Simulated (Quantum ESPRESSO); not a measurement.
**BAs under uniaxial strain along [110]**

How do the gap, the valleys and the masses of BAs change under stress along [110]? The cell was relaxed beforehand at this level; its volume lies 2.0 % over that of the starting entry.

Program: Quantum ESPRESSO 7.5. Level of theory: DFT PBE, scalar-relativistic, plane waves, PseudoDojo norm-conserving pseudopotentials, table sr-pbe-0.4.1-standard. Results are calculated unless marked as measured.

Most raw output is cut from this account.

## (1) Set-up

Symmetry: F-43m, No. 216, cubic system. Conventional cell: a = 4.809 Å, b = 4.809 Å, c = 4.809 Å, α = 90.00°, β = 90.00°, γ = 90.00°. Nearest to B lie 4 As at 2.08 Å. As has 4 B at 2.08 Å nearest. Farther neighbours are not listed.

## (2) Ground state

The ground state of the cell from which the strained cells are made.

The input, scf.in:

```
&control
   calculation = 'scf'
   prefix = 'x'
   outdir = './tmp'
   pseudo_dir = './pseudo'
   tprnfor = .true.
   tstress = .true.
/
&system
   ibrav = 0
   nat = 2
   ntyp = 2
   ecutwfc = 84.0
   occupations = 'fixed'
   nbnd = 11
/
&electrons
   conv_thr = 1.0d-12
   mixing_beta = 0.7
   electron_maxstep = 100
/
ATOMIC_SPECIES
 B      10.8100  B.upf
 As     74.9216  As.upf
CELL_PARAMETERS angstrom
     0.000000000    2.404386761    2.404386761
     2.404386761    0.000000000    2.404386761
     2.404386761    2.404386761    0.000000000
ATOMIC_POSITIONS crystal
 B      0.000000000   0.000000000   0.000000000
 As     0.750000000   0.750000000   0.750000000
K_POINTS automatic
 8 8 8 0 0 0
```

Command:

```sh
OMP_NUM_THREADS=1 mpirun -n 4 pw.x -nk 4 -in scf.in > scf.out
```

The job ended after 5.7 s (4 MPI ranks of Arm Neoverse V1, shared host; peak memory 0.08 GiB; 22 s of CPU time).

Numbers from this step:

```yaml
free_energy: -2966.3016 eV
energy_per_atom: -1483.1508 eV
volume_per_atom: 13.90 Å³
pressure: 0.02 GPa
gap_on_the_ground_state_mesh: 1.227 eV
```

At this level the gap is 1.23 eV on the k-mesh of the self-consistent run, which can miss the band edges.

## (3) Cell, strain +0 %

The unstrained member of the series.

The input, relax.in:

```
&control
   calculation = 'relax'
   prefix = 'x'
   outdir = './tmp'
   pseudo_dir = './pseudo'
   tprnfor = .true.
   tstress = .true.
   forc_conv_thr = 1.5d-04
   etot_conv_thr = 1.0d-06
   nstep = 40
/
&system
   ibrav = 0
   nat = 2
   ntyp = 2
   ecutwfc = 84.0
   occupations = 'smearing'
   smearing = 'gaussian'
   degauss = 0.001
/
&electrons
   conv_thr = 1.0d-10
   mixing_beta = 0.7
   electron_maxstep = 100
/
&ions
/
ATOMIC_SPECIES
 B      10.8100  B.upf
 As     74.9216  As.upf
CELL_PARAMETERS angstrom
    -0.000092476    2.404479237    2.404633365
     2.404479237   -0.000092476    2.404633365
     2.404386761    2.404386761    0.000000000
ATOMIC_POSITIONS crystal
 B      0.000000000   0.000000000   0.000000000
 As     0.750000000   0.750000000   0.750000000
K_POINTS automatic
 8 8 8 0 0 0
```

Command:

```sh
OMP_NUM_THREADS=1 mpirun -n 4 pw.x -nk 4 -in relax.in > relax.out
```

Elapsed: 13 s, on 4 MPI ranks; peak memory 0.08 GiB.

No atom moved by 0.005 Å in the relaxation.

The pressure is 0.00 GPa.

## (4) Band edges, strain +0 %

The curvature is taken from levels at small steps around each extremum, in 13 directions and at two step lengths.

The input, bands.in:

```
&control
  verbosity = 'high'
   calculation = 'bands'
   prefix = 'x'
   outdir = './tmp'
   pseudo_dir = './pseudo'
/
&system
  nbnd = 17
   ibrav = 0
   nat = 2
   ntyp = 2
   ecutwfc = 84.0
   occupations = 'smearing'
   smearing = 'gaussian'
   degauss = 0.001
/
&electrons
  diago_full_acc = .true.
  diago_thr_init = 1.0d-9
   conv_thr = 1.0d-10
   mixing_beta = 0.7
   electron_maxstep = 100
/
ATOMIC_SPECIES
 B      10.8100  B.upf
 As     74.9216  As.upf
CELL_PARAMETERS angstrom
    -0.000092476    2.404479237    2.404633365
     2.404479237   -0.000092476    2.404633365
     2.404386761    2.404386761    0.000000000
ATOMIC_POSITIONS crystal
 B      0.000000000   0.000000000   0.000000000
 As     0.750000000   0.750000000   0.750000000
K_POINTS crystal
 159
   0.000005078  0.397820344  0.397825422 1
   0.000004489  0.413127734  0.413132224 1
   0.015312468  0.397819755  0.413132224 1
   0.015313450  0.413128715  0.397825422 1
   0.010828621  0.408643887  0.419472508 1
  -0.010819298  0.408644720  0.397825422 1
   0.010829315  0.419468957  0.408648965 1
  -0.010819991  0.397819650  0.408648965 1
      [... 151 more points cut here ...]
```

Command:

```sh
OMP_NUM_THREADS=1 mpirun -n 4 pw.x -nk 4 -in bands.in > bands.out
```

It took 20 s on 4 MPI ranks; peak memory 0.08 GiB.

Principal masses from central differences at 0.008 and 0.03 1/Å; none where several bands meet, where no mass tensor could be fitted or where the gap at the point is too small for a parabola; 0.04 and 0.08 1/Å away from Γ, extrapolated to zero step, since the plane-wave count jumps with k; further search points (duplicates, points on the flank of a listed extremum, points without a mass tensor) are left out. Band extrema:

```
      band        point  k1      k2      k3  valleys in the zone  degeneracy  E - E_VBM (eV)  direct gap there (eV)  m1 (m_e)  m2 (m_e)  m3 (m_e)  DOS mass of one valley (m_e)  conductivity mass (m_e)  non-parabolicity (1/eV)
conduction  (0,0.4,0.4)   0  0.3978  0.3978                    6           1           1.214                  4.973     0.216     0.216       1.1                         0.372                    0.295                        -
   valence            Γ   0       0       0                    1           3               0                  3.265         -         -         -                             -                        -                        -
```

The gap is 1.214 eV. Spin–orbit coupling, left out, would remix the top valence bands.

## (5) Cell, strain -0.5 %

The strain along the axis is imposed. The two axes across it are adjusted in a few runs until their stresses vanish, with the ions relaxed where symmetry leaves them free; the last run is shown.

The cell differs from the one that the last finished run ended in (c 3.400 → 3.383 Å; other edges change by under 0.2 %).

relax.in: that of step 3 with these lines changed.

```diff
@@ -31,5 +31,5 @@
 CELL_PARAMETERS angstrom
-    -0.000092476    2.404479237    2.404633365
-     2.404479237   -0.000092476    2.404633365
-     2.404386761    2.404386761    0.000000000
+    -0.006107017    2.398471844    2.407415284
+     2.398471844   -0.006107017    2.407415284
+     2.392364827    2.392364827    0.000000000
 ATOMIC_POSITIONS crystal
```

Command:

```sh
OMP_NUM_THREADS=1 mpirun -n 4 pw.x -nk 4 -in relax.in > relax.out
```

Run time: 27 s. Hardware: 4 MPI ranks; peak memory 0.1 GiB; 1.8 min of CPU time.

No atom moved by 0.005 Å in the relaxation.

With a free strain of +0.01 % and +0.13 %, built into this cell, the stress on the free axes is gone.

## (6) Band edges, strain -0.5 %

The input, bands.in:

```
&control
  verbosity = 'high'
   calculation = 'bands'
   prefix = 'x'
   outdir = './tmp'
   pseudo_dir = './pseudo'
/
&system
  nbnd = 17
   ibrav = 0
   nat = 2
   ntyp = 2
   ecutwfc = 84.0
   occupations = 'smearing'
   smearing = 'gaussian'
   degauss = 0.001
/
&electrons
  diago_full_acc = .true.
  diago_thr_init = 1.0d-9
   conv_thr = 1.0d-10
   mixing_beta = 0.7
   electron_maxstep = 100
/
ATOMIC_SPECIES
 B      10.8100  B.upf
 As     74.9216  As.upf
CELL_PARAMETERS angstrom
    -0.006107017    2.398471844    2.407415284
     2.398471844   -0.006107017    2.407415284
     2.392364827    2.392364827    0.000000000
ATOMIC_POSITIONS crystal
 B      0.000218241   0.000218241  -0.000218241
 As     0.749781759   0.749781759   0.750218241
K_POINTS crystal
 159
  -0.000212031 -0.398559046 -0.398771077 1
  -0.000250910 -0.383289900 -0.383540809 1
   0.015057115 -0.398597924 -0.383540809 1
   0.015114051 -0.383232964 -0.398771077 1
   0.010557394 -0.387789620 -0.377232226 1
  -0.011036439 -0.387734638 -0.398771077 1
   0.010597654 -0.376924953 -0.388001651 1
  -0.011076699 -0.398599305 -0.388001651 1
      [... 151 more points cut here ...]
```

Command:

```sh
OMP_NUM_THREADS=1 mpirun -n 4 pw.x -nk 4 -in bands.in > bands.out
```

Elapsed: 19 s, on 4 MPI ranks; peak memory 0.1 GiB; 77 s of CPU time.

Principal masses from central differences at 0.008 and 0.03 1/Å; none where several bands meet, where no mass tensor could be fitted or where the gap at the point is too small for a parabola; 0.04 and 0.08 1/Å away from Γ, extrapolated to zero step, since the plane-wave count jumps with k; none for the valence maximum, since another band lies close below it and the curvature changes within a few kT or between the two step lengths. Band extrema:

```
      band          point        k1       k2       k3  valleys in the zone  degeneracy  E - E_VBM (eV)  direct gap there (eV)  m1 (m_e)  m2 (m_e)  m3 (m_e)  DOS mass of one valley (m_e)  conductivity mass (m_e)  non-parabolicity (1/eV)
conduction  (0,-0.4,-0.4)  -2.00e-4  -0.3986  -0.3988                    4           1           1.164                  4.979     0.216     0.216      1.09                         0.371                    0.295                        -
conduction  (-0.4,-0.4,0)   -0.3992  -0.3992        0                    2           1            1.21                   4.96     0.203     0.231      1.11                         0.374                    0.295                        -
   valence              Γ         0        0        0                    1           1               0                  3.193         -         -         -                             -                        -                        -
```

The gap is 1.164 eV, -51 meV against the first member of the series.

## (7) Cell, strain +0.5 %

The cell differs from the one that the last finished run ended in (c 3.383 → 3.417 Å, α 60.1 → 59.9°, β 60.1 → 59.9°; other edges change by under 0.2 %).

relax.in: that of step 5 with these lines changed.

```diff
@@ -31,5 +31,5 @@
 CELL_PARAMETERS angstrom
-    -0.006107017    2.398471844    2.407415284
-     2.398471844   -0.006107017    2.407415284
-     2.392364827    2.392364827    0.000000000
+     0.006066258    2.410342437    2.401728225
+     2.410342437    0.006066258    2.401728225
+     2.416408695    2.416408695    0.000000000
 ATOMIC_POSITIONS crystal
```

Command:

```sh
OMP_NUM_THREADS=1 mpirun -n 4 pw.x -nk 4 -in relax.in > relax.out
```

Run time: 27 s. Hardware: 4 MPI ranks; peak memory 0.1 GiB; 1.8 min of CPU time.

Hardly anything moved in the relaxation; the energy changed by under 0.2 meV an atom.

With a free strain of -0.01 % and -0.11 %, built into this cell, the stress on the free axes is gone.

## (8) Band edges, strain +0.5 %

The input, bands.in:

```
&control
  verbosity = 'high'
   calculation = 'bands'
   prefix = 'x'
   outdir = './tmp'
   pseudo_dir = './pseudo'
/
&system
  nbnd = 17
   ibrav = 0
   nat = 2
   ntyp = 2
   ecutwfc = 84.0
   occupations = 'smearing'
   smearing = 'gaussian'
   degauss = 0.001
/
&electrons
  diago_full_acc = .true.
  diago_thr_init = 1.0d-9
   conv_thr = 1.0d-10
   mixing_beta = 0.7
   electron_maxstep = 100
/
ATOMIC_SPECIES
 B      10.8100  B.upf
 As     74.9216  As.upf
CELL_PARAMETERS angstrom
     0.006066258    2.410342437    2.401728225
     2.410342437    0.006066258    2.401728225
     2.416408695    2.416408695    0.000000000
ATOMIC_POSITIONS crystal
 B     -0.000211729  -0.000211729   0.000211729
 As     0.750211729   0.750211729   0.749788271
K_POINTS crystal
 159
   0.000210586 -0.398330581 -0.398119994 1
   0.000249205 -0.382985864 -0.382736659 1
   0.015555303 -0.398291962 -0.382736659 1
   0.015500463 -0.383040704 -0.398119994 1
   0.011088247 -0.387452920 -0.376364673 1
  -0.010612459 -0.387507535 -0.398119994 1
   0.011049470 -0.376668652 -0.387242334 1
  -0.010573681 -0.398291803 -0.387242334 1
      [... 151 more points cut here ...]
```

Command:

```sh
OMP_NUM_THREADS=1 mpirun -n 4 pw.x -nk 4 -in bands.in > bands.out
```

The job ended after 20 s (4 MPI ranks; peak memory 0.1 GiB).

Principal masses from central differences at 0.008 and 0.03 1/Å; none where several bands meet, where no mass tensor could be fitted or where the gap at the point is too small for a parabola; 0.04 and 0.08 1/Å away from Γ, extrapolated to zero step, since the plane-wave count jumps with k; none for the valence maximum, since another band lies close below it and the curvature changes within a few kT or between the two step lengths. Band extrema:

```
      band          point       k1       k2       k3  valleys in the zone  degeneracy  E - E_VBM (eV)  direct gap there (eV)  m1 (m_e)  m2 (m_e)  m3 (m_e)  DOS mass of one valley (m_e)  conductivity mass (m_e)  non-parabolicity (1/eV)
conduction  (0,-0.4,-0.4)  2.00e-4  -0.3983  -0.3981                    4           1           1.211                  4.966     0.216     0.217       1.1                         0.372                    0.296                        -
conduction  (-0.4,-0.4,0)  -0.3988  -0.3988        0                    2           1           1.163                  4.919     0.205     0.231       1.1                         0.373                    0.296                        -
   valence              Γ        0        0        0                    1           1               0                  3.209         -         -         -                             -                        -                        -
```

The gap is 1.163 eV, -51 meV against the first member of the series.

## (9) Cell, strain -1 %

The cell differs from the one that the last finished run ended in (c 3.417 → 3.366 Å, α 59.9 → 60.3°, β 59.9 → 60.3°; other edges change by under 0.2 %).

relax.in: that of step 7 with these lines changed.

```diff
@@ -31,5 +31,5 @@
 CELL_PARAMETERS angstrom
-     0.006066258    2.410342437    2.401728225
-     2.410342437    0.006066258    2.401728225
-     2.416408695    2.416408695    0.000000000
+    -0.012364640    2.392707534    2.410066982
+     2.392707534   -0.012364640    2.410066982
+     2.380342893    2.380342893    0.000000000
 ATOMIC_POSITIONS crystal
```

Command:

```sh
OMP_NUM_THREADS=1 mpirun -n 4 pw.x -nk 4 -in relax.in > relax.out
```

Wall time 32 s (4 MPI ranks); peak memory 0.1 GiB; 2.1 min of CPU time.

Hardly anything moved in the relaxation; the energy changed by under 0.2 meV an atom.

With a free strain of +0.03 % and +0.24 %, built into this cell, the stress on the free axes is gone.

## (10) Band edges, strain -1 %

The input, bands.in:

```
&control
  verbosity = 'high'
   calculation = 'bands'
   prefix = 'x'
   outdir = './tmp'
   pseudo_dir = './pseudo'
/
&system
  nbnd = 17
   ibrav = 0
   nat = 2
   ntyp = 2
   ecutwfc = 84.0
   occupations = 'smearing'
   smearing = 'gaussian'
   degauss = 0.001
/
&electrons
  diago_full_acc = .true.
  diago_thr_init = 1.0d-9
   conv_thr = 1.0d-10
   mixing_beta = 0.7
   electron_maxstep = 100
/
ATOMIC_SPECIES
 B      10.8100  B.upf
 As     74.9216  As.upf
CELL_PARAMETERS angstrom
    -0.012364640    2.392707534    2.410066982
     2.392707534   -0.012364640    2.410066982
     2.380342893    2.380342893    0.000000000
ATOMIC_POSITIONS crystal
 B      0.000447011   0.000447011  -0.000447011
 As     0.749552989   0.749552989   0.750447011
K_POINTS crystal
 159
  -0.000428330 -0.398685147 -0.399113478 1
  -0.000507046 -0.383452698 -0.383959744 1
   0.014804119 -0.398763863 -0.383959744 1
   0.014914633 -0.383342184 -0.399113478 1
   0.010286977 -0.387969839 -0.377682862 1
  -0.011254959 -0.387858518 -0.399113478 1
   0.010365122 -0.377065066 -0.388398170 1
  -0.011333104 -0.398763292 -0.388398170 1
      [... 151 more points cut here ...]
```

Command:

```sh
OMP_NUM_THREADS=1 mpirun -n 4 pw.x -nk 4 -in bands.in > bands.out
```

Elapsed: 19 s, on 4 MPI ranks; peak memory 0.1 GiB.

Principal masses from central differences at 0.008 and 0.03 1/Å; none where several bands meet, where no mass tensor could be fitted or where the gap at the point is too small for a parabola; 0.04 and 0.08 1/Å away from Γ, extrapolated to zero step, since the plane-wave count jumps with k. Band extrema:

```
      band          point        k1       k2       k3  valleys in the zone  degeneracy  E - E_VBM (eV)  direct gap there (eV)  m1 (m_e)  m2 (m_e)  m3 (m_e)  DOS mass of one valley (m_e)  conductivity mass (m_e)  non-parabolicity (1/eV)
conduction  (0,-0.4,-0.4)  -4.00e-4  -0.3987  -0.3991                    4           1           1.112                  4.983     0.215     0.217      1.09                         0.371                    0.295                        -
conduction  (-0.4,-0.4,0)   -0.4014  -0.4014        0                    2           1           1.196                  4.943     0.191     0.251      1.15                          0.38                    0.297                        -
   valence              Γ         0        0        0                    1           1               0                  3.118     0.122     0.241      1.88                         0.381                    0.232                        -
```

The gap is 1.112 eV, -102 meV against the first member of the series.

## (11) Cell, strain +1 %

The cell differs from the one that the last finished run ended in (a 3.396 → 3.405 Å, b 3.396 → 3.405 Å, c 3.366 → 3.434 Å, α 60.3 → 59.7°, β 60.3 → 59.7°).

relax.in: that of step 9 with these lines changed.

```diff
@@ -31,5 +31,5 @@
 CELL_PARAMETERS angstrom
-    -0.012364640    2.392707534    2.410066982
-     2.392707534   -0.012364640    2.410066982
-     2.380342893    2.380342893    0.000000000
+     0.012187038    2.416243590    2.398912061
+     2.416243590    0.012187038    2.398912061
+     2.428430629    2.428430629    0.000000000
 ATOMIC_POSITIONS crystal
```

Command:

```sh
OMP_NUM_THREADS=1 mpirun -n 4 pw.x -nk 4 -in relax.in > relax.out
```

Run time: 30 s. Hardware: 4 MPI ranks; peak memory 0.1 GiB; 2 min of CPU time.

With a free strain of -0.01 % and -0.23 %, built into this cell, the stress on the free axes is gone.

## (12) Band edges, strain +1 %

The input, bands.in:

```
&control
  verbosity = 'high'
   calculation = 'bands'
   prefix = 'x'
   outdir = './tmp'
   pseudo_dir = './pseudo'
/
&system
  nbnd = 17
   ibrav = 0
   nat = 2
   ntyp = 2
   ecutwfc = 84.0
   occupations = 'smearing'
   smearing = 'gaussian'
   degauss = 0.001
/
&electrons
  diago_full_acc = .true.
  diago_thr_init = 1.0d-9
   conv_thr = 1.0d-10
   mixing_beta = 0.7
   electron_maxstep = 100
/
ATOMIC_SPECIES
 B      10.8100  B.upf
 As     74.9216  As.upf
CELL_PARAMETERS angstrom
     0.012187038    2.416243590    2.398912061
     2.416243590    0.012187038    2.398912061
     2.428430629    2.428430629    0.000000000
ATOMIC_POSITIONS crystal
 B     -0.000419064  -0.000419064   0.000419064
 As     0.750419064   0.750419064   0.749580936
K_POINTS crystal
 159
   0.000424664 -0.398229097 -0.397804433 1
   0.000502249 -0.382846812 -0.382344563 1
   0.015806948 -0.398151512 -0.382344563 1
   0.015696612 -0.382957148 -0.397804433 1
   0.011356442 -0.387297318 -0.375940876 1
  -0.010397393 -0.387407040 -0.397804433 1
   0.011278423 -0.376553281 -0.386872654 1
  -0.010319374 -0.398151077 -0.386872654 1
      [... 151 more points cut here ...]
```

Command:

```sh
OMP_NUM_THREADS=1 mpirun -n 4 pw.x -nk 4 -in bands.in > bands.out
```

Wall time 20 s (4 MPI ranks); peak memory 0.1 GiB.

Principal masses from central differences at 0.008 and 0.03 1/Å; none where several bands meet, where no mass tensor could be fitted or where the gap at the point is too small for a parabola; 0.04 and 0.08 1/Å away from Γ, extrapolated to zero step, since the plane-wave count jumps with k; none for the valence maximum, since another band lies close below it and the curvature changes within a few kT or between the two step lengths. Band extrema:

```
      band          point       k1       k2       k3  valleys in the zone  degeneracy  E - E_VBM (eV)  direct gap there (eV)  m1 (m_e)  m2 (m_e)  m3 (m_e)  DOS mass of one valley (m_e)  conductivity mass (m_e)  non-parabolicity (1/eV)
conduction  (0,-0.4,-0.4)  4.00e-4  -0.3982  -0.3978                    4           1           1.209                  4.956     0.216     0.217       1.1                         0.372                    0.296                        -
conduction  (-0.4,-0.4,0)  -0.4003  -0.4003        0                    2           1           1.109                  4.863     0.195     0.248      1.13                         0.379                    0.298                        -
   valence              Γ        0        0        0                    1           1               0                  3.153         -         -         -                             -                        -                        -
```

The gap is 1.109 eV, -105 meV against the first member of the series.

## (13) Cell, strain -1.5 %

The cell differs from the one that the last finished run ended in (a 3.405 → 3.394 Å, b 3.405 → 3.394 Å, c 3.434 → 3.349 Å, α 59.7 → 60.4°, β 59.7 → 60.4°, γ 59.9 → 60.1°).

relax.in: that of step 11 with these lines changed.

```diff
@@ -31,5 +31,5 @@
 CELL_PARAMETERS angstrom
-     0.012187038    2.416243590    2.398912061
-     2.416243590    0.012187038    2.398912061
-     2.428430629    2.428430629    0.000000000
+    -0.018388572    2.386709531    2.412969922
+     2.386709531   -0.018388572    2.412969922
+     2.368320960    2.368320960    0.000000000
 ATOMIC_POSITIONS crystal
```

Command:

```sh
OMP_NUM_THREADS=1 mpirun -n 4 pw.x -nk 4 -in relax.in > relax.out
```

Wall time 32 s (4 MPI ranks); peak memory 0.1 GiB; 2.1 min of CPU time.

With a free strain of +0.03 % and +0.36 %, built into this cell, the stress on the free axes is gone.

(Part 1 of 2 ends here.)

[Launcher and loader lines and one remark on files are left out of these logs.]

[Logs are printed without paths, hosts, clocks, repeated set-up lines and the standing remarks that a program may print on its own settings, such as how far it seeks lower states.]

[Hosts, paths, dates, database ids (printed as entryN), source tags and the programs' standing remarks are cut or masked in the printed files.]
